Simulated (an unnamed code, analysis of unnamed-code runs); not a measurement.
# V_La under the (100) surface of LaS2: energy against depth, part 3 of 3

Question: does neutral V_La prefer the (100) surface of LaS2 or the inside, and by how much? The same defect is put at one site in each of several layers from the top towards the middle of one slab. Model: a cell of 48 host atoms with 1 La taken out.

unnamed code; plane-wave PAW DFT, PBE and LDA; a slab with vacuum, neutral defects.

So far. Step 2 (The clean slab): On a dense mesh the slab's energy differs by 33 meV an atom, so the supercells take one more k-point along each vector. Step 3 (Does the supercell reconstruct?): Atoms end at most 0.26 Å from the small cell's positions, with the small cell's period kept: the change of k-points moves them, and the defects are built on these positions.

## Step 5: Energies and states (continued)

Level of this step: plane-wave PAW DFT, PBE, periodic cell with vacuum; single point of a neutral defect in a slab on the structure relaxed with PBE (unnamed code).

States next to the filling edge at the first k-point, on the run's own zero (eigenstates.tsv). The participation number counts the atoms that a state is spread over, of 47; bands count from 0.

```tsv
spin	band	energy (eV)	occupation	participation	largest share on	share
down	173	2.457	1.00	17.3	S45	0.17
down	174	2.511	1.00	18.3	S47	0.13
down	175	2.550	1.00	11.3	S23	0.16
down	176	2.572	1.00	20.2	S23	0.11
down	177	2.613	1.00	12.1	S20	0.21
down	178	2.662	1.00	8.0	S14	0.29
down	179	2.948	0.00	11.5	S43	0.19
down	180	3.955	0.00	16.4	La24	0.10
down	181	4.709	0.00	24.4	La31	0.07
down	182	4.830	0.00	22.5	La25	0.08
down	183	4.925	0.00	14.9	S9	0.08
up	174	2.463	1.00	29.3	S16	0.06
up	175	2.506	1.00	15.3	S20	0.12
up	176	2.534	1.00	16.1	S44	0.13
up	177	2.581	1.00	13.6	S20	0.19
up	178	2.606	1.00	9.1	S23	0.27
up	179	2.786	1.00	15.6	S43	0.11
up	180	3.956	0.00	16.4	La24	0.10
up	181	4.705	0.00	24.0	La31	0.07
up	182	4.827	0.00	22.3	La25	0.08
up	183	4.924	0.00	14.9	S9	0.08
up	184	5.143	0.00	13.8	La25	0.11
```

Löwdin populations of the atoms near the centre, and their excess over far atoms of the same element, which can also hold differences between inequivalent host sites (the log counts sites from 0):

```tsv
atom	distance from the centre (Å)	electrons	excess
S23	2.96	6.343	0.089
S20	2.97	6.352	0.097
S43	3.01	5.999	-0.255
S14	3.08	6.323	0.069
S17	3.14	6.021	-0.233
S47	3.24	6.334	0.080
S18	3.30	6.052	-0.202
S44	3.32	6.330	0.076
```

The largest moments in the atoms' spheres: S43 0.13, S14 0.10, S41 0.07, S17 0.06, S20 0.03, S46 0.02 μB.

Against the clean slab and La (dhcp):

```tsv
layer	depth (Å)	total moment (μB)	formation energy (eV)	against the deepest layer (eV)
1	0.82	1	8.22	0.05
1	0.82	3	8.37	0.19
2	5.34	1	8.18	0.00
2	5.34	3	8.51	0.34
```

## Step 6: The same structures under LDA

LDA on the same structures tests whether the order of the layers belongs to the functional.

Contents of layer1_M1.point.lda/input.yaml:

```yaml
crystal:
  lattice:
    - [8.287682, 0.0, 0.0]
    - [0.0, 8.217652, 0.0]
    - [0.0, 0.0, 27.0]
  atoms:
    - { symbol: La, position: [0.14579789, 0.37219161, 0.43256548] }
    - { symbol: La, position: [0.40493933, 0.13252329, 0.26358224] }
[... 15 atom lines left out ...]
    - { symbol: S, position: [0.4265622, 0.4033678, 0.65394163] }
[... 21 atom lines left out ...]
    - { symbol: S, position: [0.6809708, 0.10410673, 0.65474055] }
    - { symbol: S, position: [0.92965853, 0.39693187, 0.6531849] }
[... 1 atom line left out ...]
    - { symbol: S, position: [0.57750585, 0.60529781, 0.6524875] }
[... 1 atom line left out ...]
    - { symbol: S, position: [0.88055369, 0.13231617, 0.76308196] }
    - { symbol: S, position: [0.85397312, 0.66645004, 0.76911289] }
    - { symbol: S, position: [0.62168464, 0.87812573, 0.54074365] }
basis:
  ecutwfc: 420
  xc_grid: 2
hamiltonian:
  xc: lda
kpoints:
  mp_grid: { grid: [2, 2, 1] }
magnetization:
  spin_polarized: true
  initial_magnetization: 1
  spin_locking: { lock_magnetization: hard }
scf:
  occupations: { method: fermi_dirac, width: 0.01 }
  max_iter: 100
output:
  forces: true
  eigenvalues: true
  eigenstates: { localisation: true }
  populations: true
checkpoint:
  write: "../layer1_M1.point.lda.run"
  compress: false
  write_wavefunctions: false
  write_every: 100000
```

Launch:

```
$ dft run input.yaml --threads 8 --pin off --max-ram 18841MiB --backend cpu --events-out ev --progress --plain --runs-dir out
```

Numbers of over 12 decimals in the logs are rounded to 6 here.

Output:

```text
[...]
Crystal: 47 atoms, lattice volume = 1838.843 Å³
Basis set: ecut = 420 eV, 35951 PW (Γ), exchange–correlation on 120×120×384 points (8 copies of the dense FFT grid, shifted against one another)
Bands: 226, of which v1, the nominal top of the filled ones, is band 179 counted from 1 (178 counted from 0)
Symmetry: 1 space group operations
[...]
k-points: 4
[...]
Starting moments: Σ|m| = 1 μB on 47 of 47 sites
[...]
SCF iter   1: F=—  HF=-119022.163248 eV  |F-HF|=—  |Δ(HF+E_count)|=         —  Δρ=1.49e-2 (↑1.49e-2 ↓1.31e-2)  dr2=3.07e1  dr2_m=2.90e-1  M=1.000 μB ∫|m|=1.044 μB  β_m=0.30  ethr=3.10e-3  ⟨swp⟩=8.9  Hψ=7868  notcnv=0  defer=243
[...]
[... 1 atom left out ...]
  atom  45  S      0.16542422    -0.16795185    -0.32078183
  atom  46  S      0.07237210     0.22383651    -0.31185054
  [... 1 atom left out ...]
  max |Σ_I F_I| component: 6.43e-6 eV/Å
--- Band table (eV; the first three rows and the last of 8) ---
[...]
[... further k-points left out ...]
--- Löwdin populations: 47 sites ---
  site symbol       q [e]    m [muB]
     0     La     10.5436     0.0001
     1     La     10.4313    -0.0029
  [... 2 atoms left out ...]
     4     La     10.3560    -0.0094
  [... 12 atoms left out ...]
    17      S      6.0526    -0.0285
  [... 3 atoms left out ...]
    21      S      6.3417     0.1381
    22      S      6.3379     0.0897
  [... 7 atoms left out ...]
    30     La     10.3592    -0.0101
  [... 8 atoms left out ...]
    39      S      6.0187     0.0474
    40      S      6.0441     0.0245
  [... 1 atom left out ...]
    42      S      6.0229    -0.0058
  [... 1 atom left out ...]
    44      S      6.3049     0.5824
    45      S      6.3302     0.3819
  [... 1 atom left out ...]
  spilling = 0.004065 (of n_electrons = 357.000000)
[key lines of the parts left out:]
SCF converged after 15 iterations
Magnetization: 1.0000 μB (179.0000 up, 178.0000 down)
Free energy (F): -119044.858815 eV
Fermi energy:    2.543910 (↑ 2.521236, ↓ 2.566583) eV
```

Wall time 2.5 min (8 threads of Arm Neoverse V1, shared host); peak memory 14 GiB.

Against the clean slab and La (dhcp):

```tsv
layer	depth (Å)	total moment (μB)	formation energy (eV)	against the deepest layer (eV)
1	0.82	1	8.79	-0.33
1	0.82	3	8.90	-0.22
2	5.34	1	9.12	0.00
2	5.34	3	9.28	0.16
```

The highest layer obtained now stands −0.33 eV from the deepest, against +0.05 eV before.

## Step 7: Results

| Property | Result |
| --- | --- |
| highest less deepest of the layers obtained (PBE) | 0.05 eV |
| layer of the lowest energy (PBE) | 2 |
| highest less deepest of the layers obtained (LDA) | -0.33 eV |
| layer of the lowest energy (LDA) | 1 |

**Reading.** Under PBE V_La is 0.05 eV higher in layer 1 than in layer 2, 5.3 Å down, so the two sites are alike within the accuracy here. The functionals name different layers as lowest. The clean slab's gap at this sampling is 0.95 eV. Limits: neutral states alone; one site a layer, which need not be the same crystallographic site in every layer, at most four layers; one defect on one side of the slab, 8.2 Å from its images and with no dipole correction; the deepest layer of so thin a slab is not yet bulk, and the thickness was not varied; the in-plane lattice is the database's, not relaxed here; no adsorbates, no temperature.

[Logs are printed without paths, hosts, clocks, repeated set-up lines and the standing remarks that a program may print on its own settings, such as how far it seeks lower states.]

[Hosts, paths, dates, database ids (printed as entryN), source tags and the programs' standing remarks are cut or masked in the printed files.]

[Maps of the electrostatic potential energy from the unnamed code leave out the sawtooth potential of an applied field or a dipole correction, so their vacuum need not be flat.]
